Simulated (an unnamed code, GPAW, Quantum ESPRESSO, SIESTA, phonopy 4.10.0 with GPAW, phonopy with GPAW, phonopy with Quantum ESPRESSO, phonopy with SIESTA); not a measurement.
## Si: vibrational entropy S against temperature, fitted and tested on a withheld row

The database entry behind the starting cell differs from later determinations by our own check (about 0.1 % short), so it need not match the best structure at ambient conditions.

System: Si, 2 Si in the cell, space group Fd-3m. Cell as run: a = 3.823, b = 3.823, c = 3.823 Å, angles 60.0, 60.0, 60.0°, 2 atoms.

Method: DFT LDA, scalar-relativistic, plane waves, GPAW PAW setups (phonopy 4.10.0 with GPAW 26.7.0). Settings shared by all rows: cutoff 400 eV, smearing width 0.01 eV, 6×6×6 k-mesh, own relaxed cell on, 2×2×2 supercell, displacement 0.01 Å, n displaced cells 1. These are harmonic frequencies at zero temperature: anharmonic shifts and linewidths and thermal expansion are left out. The q mesh stands for a supercell only 7.6 Å across, so branches between the solved wavevectors are rough.

Harmonic thermodynamic functions per atom, summed by phonopy over a mesh off the zone centre; melting is ignored.

The table, with one value held back:

```tsv
temperature (K)	vibrational entropy S (J/mol-atom/K)
0	0.00
50	1.44
100	5.18
200	13.23
300	20.47
400	26.46
500	31.44
600	35.66
700	39.30
800	42.50
900	45.35
1000	?
```

**Question.** Fit the rows given and predict the vibrational entropy S at temperature = 1000 K.

**Law.** At high temperature the harmonic entropy is S = 3R [ln(T/θ₀) + 1] + b/T², with kθ₀ the geometric mean of ħω, so S − 3R ln T is a straight line in 1/T² (3R = 24.943 J/(mol K), T in K). Only rows from 300 K up are used. In symbols, S − 3R ln T = c0 + c1 (10⁴/T²), with vibrational entropy S in J/mol-atom/K.

**Fit.** Least squares on 7 rows: the means are 0.0413953 for 10⁴/T² and -123.562 for S − 3R ln T; the sums about the means are Sxx = 0.00744136 and Sxy = 0.190454. So c1 = Sxy/Sxx = 25.5939 and c0 = -123.562 − c1 × 0.0413953 = -124.621.

```tsv
temperature (K)	10⁴/T²	S − 3R ln T	computed	fit	computed − fit
300	0.11111	-121.8017	20.47	20.494	-0.024
400	0.0625	-122.9875	26.46	26.426	0.034
500	0.04	-123.5735	31.44	31.416	0.024
600	0.027778	-123.9012	35.66	35.651	0.009
700	0.020408	-124.1062	39.30	39.308	-0.008
800	0.015625	-124.2369	42.50	42.516	-0.016
900	0.012346	-124.3249	45.35	45.370	-0.020
```

The intercept is 3R (1 − ln θ₀), so θ₀ = exp(1 − c0/3R) = 402 K, or 279 cm⁻¹.

**Prediction.** At temperature = 1000 K, 10⁴/T² = 0.01, the fit gives S − 3R ln T = -124.3651, so the law predicts 47.938 J/mol-atom/K. The computed value is 47.91 J/mol-atom/K, 0.028 below the prediction (0.1 % of it). The row lies beyond the fitted rows, so this is an extrapolation.

Measured cost: 2.1 min on 4 MPI ranks of Intel Xeon Platinum 8259CL at 2.50GHz (Skylake/Cascade Lake), shared host (GPAW, forces on displaced supercells, LDA, Si, 2 atoms in the unit cell, k-mesh 6×6×6, supercell 2×2×2).

[Host names and launcher messages were left out of these logs when they were recorded.]

[Logs are printed without paths, hosts, clocks, repeated set-up lines and the standing remarks that a program may print on its own settings, such as how far it seeks lower states.]

[Hosts, paths, dates, database ids (printed as entryN), source tags and the programs' standing remarks are cut or masked in the printed files.]

[This study's Quantum ESPRESSO runs used version 7.5.]
